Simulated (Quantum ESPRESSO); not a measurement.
# Angle-resolved view of monolayer MgCl2, part 2 of 5

How far below the vacuum do the levels of monolayer MgCl2 lie, and where along the normal do they sit?

Quantum ESPRESSO 7.5; DFT, PBEsol, plane waves, ultrasoft GBRV pseudopotentials, scalar-relativistic.

So far: The structure; Relaxing the atoms.

## Step 3: Self-consistent run

The self-consistent run comes first.

Input file scf.in:

```
&control
  calculation = 'scf'
  prefix = 'pes'
  outdir = './tmp'
  pseudo_dir = './pp'
  tprnfor = .true.
/
&system
  ibrav = 0
  nat = 3
  ntyp = 2
  ecutwfc = 40.0
  ecutrho = 200.0
  occupations = 'smearing'
  nbnd = 20
  smearing = 'fd'
  degauss = 0.00147
/
&electrons
  conv_thr = 1.8e-08
  mixing_beta = 0.3
  electron_maxstep = 120
  mixing_mode = 'local-TF'
/
ATOMIC_SPECIES
Cl 35.4500 cl_pbesol_v1.4.uspp.F.UPF
Mg 24.3050 mg_pbesol_v1.4.uspp.F.UPF
CELL_PARAMETERS angstrom
 3.933483200 0.000000000 0.000000000
 0.000000000 3.933483200 0.000000000
 0.000000000 0.000000000 17.661945330
ATOMIC_POSITIONS crystal
Cl 0.000000000 0.500000000 0.573817390
Mg 0.500000000 0.500000000 0.500000000
Cl 0.500000000 0.000000000 0.426182610
K_POINTS automatic
8 8 1 0 0 0
```

The run is started by

```
> OMP_NUM_THREADS=1 mpirun -n 4 pw.x -nk 4 -in scf.in > scf.out
```

The program printed:

```text
[banner, memory and clock lines left out]
Program PWSCF v.7.5 starts

          URL

     Message from routine setup:
     using ibrav=0 with symmetry is DISCOURAGED, use correct ibrav instead

     G-vector sticks info

     bravais-lattice index     =            0
     lattice parameter (alat)  =       7.4332  a.u.
     unit-cell volume          =    1844.1224 (a.u.)^3
     number of atoms/cell      =            3
     number of atomic types    =            2
     number of electrons       =        24.00
     number of Kohn-Sham states=           20
     kinetic-energy cutoff     =      40.0000  Ry
     charge density cutoff     =     200.0000  Ry
     scf convergence threshold =      1.8E-08
     mixing beta               =       0.3000
     number of iterations used =            8  local-TF  mixing
     Exchange-correlation= SLA  PW   PSX  PSC
                           (   1   4  10   8   0   0   0)

     celldm(1)=   7.433206  celldm(2)=   0.000000  celldm(3)=   0.000000
     celldm(4)=   0.000000  celldm(5)=   0.000000  celldm(6)=   0.000000

     crystal axes: (cart. coord. in units of alat)
               a(1) = (   1.000000   0.000000   0.000000 )
               a(2) = (   0.000000   1.000000   0.000000 )
               a(3) = (   0.000000   0.000000   4.490154 )

     reciprocal axes: (cart. coord. in units 2 pi/alat)
               b(1) = (  1.000000  0.000000  0.000000 )
               b(2) = (  0.000000  1.000000  0.000000 )
               b(3) = (  0.000000  0.000000  0.222710 )

     PseudoPot. # 1 for Cl read from file:
     ./pp/cl_pbesol_v1.4.uspp.F.UPF
     Pseudo is Ultrasoft + core correction, Zval =  7.0
     Generated by new atomic code, or converted to UPF format
     Using radial grid of  909 points,  6 beta functions with:
                l(1) =   0
                l(2) =   0
                l(3) =   1
                l(4) =   1
                l(5) =   2
                l(6) =   2
     Q(r) pseudized with  8 coefficients,  rinner =    1.300   1.300   1.300
                                                       1.300   1.300

     PseudoPot. # 2 for Mg read from file:
     ./pp/mg_pbesol_v1.4.uspp.F.UPF
     Pseudo is Ultrasoft, Zval = 10.0
     Generated by new atomic code, or converted to UPF format
     Using radial grid of  821 points,  7 beta functions with:
                l(1) =   0
                l(2) =   0
                l(3) =   0
                l(4) =   1
                l(5) =   1
                l(6) =   2
                l(7) =   2
     Q(r) pseudized with  8 coefficients,  rinner =    1.200   1.200   1.200
                                                       1.200   1.200

     atomic species   valence    mass     pseudopotential
     Cl                7.00    35.45000     Cl( 1.00)
     Mg               10.00    24.30500     Mg( 1.00)

      8 Sym. Ops. (no inversion) found

   Cartesian axes

     site n.     atom                  positions (alat units)
         1        Cl     tau(   1) = (   0.0000000   0.5000000   2.5765284  )
         2        Mg     tau(   2) = (   0.5000000   0.5000000   2.2450770  )
         3        Cl     tau(   3) = (   0.5000000   0.0000000   1.9136256  )

     number of k points=    15  Fermi-Dirac smearing, width (Ry)=  0.0015
                       cart. coord. in units 2pi/alat
        k(    1) = (   0.0000000   0.0000000   0.0000000), wk =   0.0312500
        k(    2) = (   0.0000000   0.1250000   0.0000000), wk =   0.1250000
        k(    3) = (   0.0000000   0.2500000   0.0000000), wk =   0.1250000
        k(    4) = (   0.0000000   0.3750000   0.0000000), wk =   0.1250000
        k(    5) = (   0.0000000  -0.5000000   0.0000000), wk =   0.0625000
        k(    6) = (   0.1250000   0.1250000   0.0000000), wk =   0.1250000
        k(    7) = (   0.1250000   0.2500000   0.0000000), wk =   0.2500000
        k(    8) = (   0.1250000   0.3750000   0.0000000), wk =   0.2500000
        k(    9) = (   0.1250000  -0.5000000   0.0000000), wk =   0.1250000
        k(   10) = (   0.2500000   0.2500000   0.0000000), wk =   0.1250000
        k(   11) = (   0.2500000   0.3750000   0.0000000), wk =   0.2500000
        k(   12) = (   0.2500000  -0.5000000   0.0000000), wk =   0.1250000
        k(   13) = (   0.3750000   0.3750000   0.0000000), wk =   0.1250000
        k(   14) = (   0.3750000  -0.5000000   0.0000000), wk =   0.1250000
        k(   15) = (  -0.5000000  -0.5000000   0.0000000), wk =   0.0312500

     Dense  grid:    88115 G-vectors     FFT dimensions: (  36,  36, 160)

     Smooth grid:    62831 G-vectors     FFT dimensions: (  30,  30, 135)

     Initial potential from superposition of free atoms

     starting charge      23.6998, renormalised to      24.0000

     negative rho (up, down):  3.230E-02 0.000E+00
     Starting wfcs are   13 randomized atomic wfcs +    7 random wfcs

     per-process dynamical memory:    66.9 Mb

     Self-consistent Calculation

     iteration #  1     ecut=    40.00 Ry     beta= 0.30
     Davidson diagonalization with overlap
     ethr =  1.00E-02,  avg # of iterations =  7.8

     Threshold (ethr) on eigenvalues was too large:
     Diagonalizing with lowered threshold

     Davidson diagonalization with overlap
     ethr =  4.48E-04,  avg # of iterations =  2.6

     negative rho (up, down):  3.237E-02 0.000E+00

     total energy              =    -191.93562102 Ry
     estimated scf accuracy    <       0.10745576 Ry

     iteration #  2     ecut=    40.00 Ry     beta= 0.30
     Davidson diagonalization with overlap
     ethr =  4.48E-04,  avg # of iterations =  1.1

     negative rho (up, down):  3.266E-02 0.000E+00

     total energy              =    -191.89879804 Ry
     estimated scf accuracy    <       0.07068965 Ry

     iteration #  3     ecut=    40.00 Ry     beta= 0.30
     Davidson diagonalization with overlap
     ethr =  2.95E-04,  avg # of iterations =  2.7

     negative rho (up, down):  3.148E-02 0.000E+00

     total energy              =    -191.90872058 Ry
     estimated scf accuracy    <       0.00665071 Ry

     iteration #  4     ecut=    40.00 Ry     beta= 0.30
     Davidson diagonalization with overlap
     ethr =  2.77E-05,  avg # of iterations =  8.1

     negative rho (up, down):  3.015E-02 0.000E+00

     total energy              =    -191.90664397 Ry
     estimated scf accuracy    <       0.00376821 Ry

     iteration #  5     ecut=    40.00 Ry     beta= 0.30
     Davidson diagonalization with overlap
     ethr =  1.57E-05,  avg # of iterations =  2.5

     negative rho (up, down):  3.043E-02 0.000E+00

     total energy              =    -191.90717629 Ry
     estimated scf accuracy    <       0.00022083 Ry

     iteration #  6     ecut=    40.00 Ry     beta= 0.30
     Davidson diagonalization with overlap
     ethr =  9.20E-07,  avg # of iterations =  5.4

     negative rho (up, down):  3.262E-02 0.000E+00

     total energy              =    -191.90718298 Ry
     estimated scf accuracy    <       0.00014555 Ry

     iteration #  7     ecut=    40.00 Ry     beta= 0.30
     Davidson diagonalization with overlap
     ethr =  6.06E-07,  avg # of iterations =  4.4

     negative rho (up, down):  3.258E-02 0.000E+00

     total energy              =    -191.90719257 Ry
     estimated scf accuracy    <       0.00001577 Ry

     iteration #  8     ecut=    40.00 Ry     beta= 0.30
     Davidson diagonalization with overlap
     ethr =  6.57E-08,  avg # of iterations =  2.0

     negative rho (up, down):  3.119E-02 0.000E+00

     total energy              =    -191.90718113 Ry
     estimated scf accuracy    <       0.00000891 Ry

     iteration #  9     ecut=    40.00 Ry     beta= 0.30
     Davidson diagonalization with overlap
     ethr =  3.71E-08,  avg # of iterations =  4.5

     negative rho (up, down):  3.106E-02 0.000E+00

     total energy              =    -191.90717826 Ry
     estimated scf accuracy    <       0.00000191 Ry

     iteration # 10     ecut=    40.00 Ry     beta= 0.30
     Davidson diagonalization with overlap
     ethr =  7.95E-09,  avg # of iterations =  3.9

     negative rho (up, down):  3.060E-02 0.000E+00

     total energy              =    -191.90717393 Ry
     estimated scf accuracy    <       0.00000243 Ry

     iteration # 11     ecut=    40.00 Ry     beta= 0.30
     Davidson diagonalization with overlap
     ethr =  7.95E-09,  avg # of iterations =  5.9

     negative rho (up, down):  3.053E-02 0.000E+00

     total energy              =    -191.90717394 Ry
     estimated scf accuracy    <       0.00000015 Ry

     iteration # 12     ecut=    40.00 Ry     beta= 0.30
     Davidson diagonalization with overlap
     ethr =  6.09E-10,  avg # of iterations =  2.9

     negative rho (up, down):  3.043E-02 0.000E+00

     total energy              =    -191.90717324 Ry
     estimated scf accuracy    <       0.00000008 Ry

     iteration # 13     ecut=    40.00 Ry     beta= 0.30
     Davidson diagonalization with overlap
     ethr =  3.21E-10,  avg # of iterations =  2.0

     negative rho (up, down):  3.043E-02 0.000E+00

     End of self-consistent calculation

          k = 0.0000 0.0000 0.0000 (  7899 PWs)   bands (ev):

   -78.6068 -45.5877 -45.5611 -45.5611 -18.5607 -18.1727  -7.3622  -6.8772
    -6.8772  -6.2107  -5.6548  -5.6548  -0.2972   0.8503   2.2389   2.2990
     3.0471   3.6625   4.2471   5.1922

          k = 0.0000 0.1250 0.0000 (  7927 PWs)   bands (ev):

   -78.6068 -45.5877 -45.5614 -45.5611 -18.5301 -18.1695  -7.4322  -7.0279
    -6.8555  -6.2087  -5.7575  -5.6434  -0.0067   1.0894   2.3864   2.4192
     3.2009   3.7783   4.2888   5.0486

          k = 0.0000 0.2500 0.0000 (  7899 PWs)   bands (ev):

   -78.6068 -45.5876 -45.5621 -45.5611 -18.4489 -18.1676  -7.7917  -7.1126
    -6.8016  -6.3227  -5.8867  -5.6163   0.6001   1.6997   2.7464   2.8146
     3.5033   3.9598   4.5124   4.9231

          k = 0.0000 0.3750 0.0000 (  7869 PWs)   bands (ev):

   -78.6068 -45.5875 -45.5629 -45.5610 -18.3466 -18.1852  -8.1739  -7.1749
    -6.7457  -6.3933  -5.9674  -5.5896   1.1132   2.4071   3.1330   3.3938
     3.7859   4.1370   4.5428   4.7325

          k = 0.0000-0.5000 0.0000 (  7842 PWs)   bands (ev):

   -78.6068 -45.5875 -45.5632 -45.5610 -18.2772 -18.2189  -8.3230  -7.2272
    -6.7218  -6.3704  -6.0153  -5.5788   1.3017   2.8200   3.3044   3.7205
     3.8101   4.3819   4.6242   4.6256

          k = 0.1250 0.1250 0.0000 (  7931 PWs)   bands (ev):

   -78.6068 -45.5877 -45.5614 -45.5614 -18.5004 -18.1654  -7.4775  -7.0632
    -6.9567  -6.2020  -5.8406  -5.6655   0.2892   1.3264   2.5287   2.5376
     3.3337   3.8988   4.2956   5.0067

          k = 0.1250 0.2500 0.0000 (  7893 PWs)   bands (ev):

   -78.6068 -45.5876 -45.5621 -45.5614 -18.4219 -18.1612  -7.7875  -7.1351
    -6.9280  -6.3092  -5.9714  -5.6655   0.9106   1.9134   2.8268   2.9367
     3.5471   4.0604   4.4216   4.7309

          k = 0.1250 0.3750 0.0000 (  7875 PWs)   bands (ev):

   -78.6068 -45.5875 -45.5628 -45.5613 -18.3236 -18.1750  -8.1569  -7.1427
    -6.9039  -6.3932  -6.0338  -5.6678   1.4630   2.4900   2.9578   3.4413
     3.8411   4.1192   4.4656   4.7322

          k = 0.1250-0.5000 0.0000 (  7848 PWs)   bands (ev):

[...]
3.9415   4.4939   4.6964   4.7538

          k = 0.2500 0.2500 0.0000 (  7881 PWs)   bands (ev):

[...]
3.5998   4.2249   4.3125   4.7666

          k = 0.2500 0.3750 0.0000 (  7882 PWs)   bands (ev):

[...]
4.0892   4.3466   4.5293   5.0028

          k = 0.2500-0.5000 0.0000 (  7844 PWs)   bands (ev):

   -78.6068 -45.5874 -45.5631 -45.5620 -18.2060 -18.1760  -8.2939  -7.1960
    -7.0390  -6.4029  -6.2637  -5.8197   2.0988   2.2110   2.6017   3.8559
     4.2805   4.7036   5.0049   5.2440

          k = 0.3750 0.3750 0.0000 (  7860 PWs)   bands (ev):

   -78.6068 -45.5873 -45.5628 -45.5628 -18.1975 -18.1368  -8.2901  -7.3525
    -6.8947  -6.4668  -6.4084  -5.8827   1.7259   1.8995   2.9291   4.1199
     4.2057   4.8242   5.3958   5.4900

          k = 0.3750-0.5000 0.0000 (  7844 PWs)   bands (ev):

   -78.6068 -45.5873 -45.5631 -45.5627 -18.1542 -18.1452  -8.3746  -7.3387
    -6.9072  -6.4547  -6.4538  -5.9380   1.6439   1.6711   2.8885   4.0603
     4.8829   5.4271   5.4736   5.9015

          k =-0.5000-0.5000 0.0000 (  7804 PWs)   bands (ev):

   -78.6068 -45.5872 -45.5630 -45.5630 -18.1323 -18.1323  -8.4391  -7.3462
    -6.8790  -6.4858  -6.4858  -6.0005   1.4693   1.4693   2.8765   4.0607
     5.4201   6.0606   6.1636   6.3928

     the Fermi energy is    -4.0822 ev

!    total energy              =    -191.90717344 Ry
     estimated scf accuracy    <          6.2E-09 Ry
     smearing contrib. (-TS)   =       0.00000000 Ry
     internal energy E=F+TS    =    -191.90717344 Ry

     The total energy is F=E-TS. E is the sum of the following terms:
     one-electron contribution =    -579.34062763 Ry
     hartree contribution      =     286.92458204 Ry
     xc contribution           =     -35.37743517 Ry
     ewald contribution        =     135.88630732 Ry

     convergence has been achieved in  13 iterations

     negative rho (up, down):  3.043E-02 0.000E+00

     Forces acting on atoms (cartesian axes, Ry/au):

     atom    1 type  1   force =     0.00000000    0.00000000    0.00074869
     atom    2 type  2   force =     0.00000000    0.00000000    0.00000000
     atom    3 type  1   force =     0.00000000    0.00000000   -0.00074869

     Total force =     0.001059     Total SCF correction =     0.000016

     XML data file, charge density, pseudopotentials, collected wavefunctions

                                        0.00s GPU  (     283 calls)
```

Elapsed: 30 s, on 4 MPI ranks of Intel Xeon Platinum 8259CL at 2.50GHz (Skylake/Cascade Lake), shared host; 2 min of CPU time.

Numbers from this step:

* free energy: -2611.0301 eV
* Fermi energy: -4.082 eV

## Step 4: Planar potential and vacuum level

pp.x writes the bare plus Hartree potential and average.x takes its planar mean, whose flat part in the vacuum is the vacuum level.

Input file pp.in:

```
&inputpp
  prefix = 'pes'
  outdir = './tmp'
  filplot = 'v.dat'
  plot_num = 11
/
```

Input file average.in:

```
1
v.dat
1.0
400
3
3.779
```

The run is started by

```
> OMP_NUM_THREADS=1 pp.x -in pp.in > pp.out
> OMP_NUM_THREADS=1 average.x < average.in > average.out
```

The program printed:

```text
[banner, memory and clock lines left out]
Program POST-PROC v.7.5 starts

          URL

     ./tmp/pes.save/

     IMPORTANT: XC functional enforced from input :
     Exchange-correlation= PBESOL
                           (   1   4  10   8   0   0   0)
     Any further DFT definition will be discarded
     Please, verify this is what you really want

     G-vector sticks info

     negative rho (up, down):  3.043E-02 0.000E+00

     Calling punch_plot, plot_num =  11
     Writing data to file  v.dat
     Message from routine chdens:
     namelist plot not found or invalid, exiting
```

It took 4.1 s on 1 MPI rank.

This step gave:

| Item | Value |
| --- | --- |
| ionisation potential, upper face | 8.047 eV |
| upper vacuum level less the lowest empty level (Kohn–Sham affinity) | 2.765 eV |
| ionisation potential, lower face | 8.047 eV |

From the valence-band maximum. The planar mean, electrostatic potential by z:

z (Å), planar mean, electrostatic potential (eV) and a bar from the least value:
```
        0       8.05 ##############################
        1       8.05 ##############################
        2       8.05 ##############################
        3       8.05 ##############################
        4       8.05 ##############################
        5       8.04 ##############################
        6       7.88 ##############################
        7       3.00 ##################
        8      -0.52 ##########
        9      -1.37 ########
       10      -4.53 
       11       6.41 ##########################
       12       7.99 ##############################
       13       8.04 ##############################
       14       8.05 ##############################
       15       8.05 ##############################
       16       8.05 ##############################
       17       8.05 ##############################
```

(Continued in part 3 of 5.)

[Logs are printed without paths, hosts, clocks, repeated set-up lines and the standing remarks that a program may print on its own settings, such as how far it seeks lower states.]

[Hosts, paths, dates, database ids (printed as entryN), source tags and the programs' standing remarks are cut or masked in the printed files.]

[Maps of the electrostatic potential energy from the unnamed code leave out the sawtooth potential of an applied field or a dipole correction, so their vacuum need not be flat; work functions include it.]
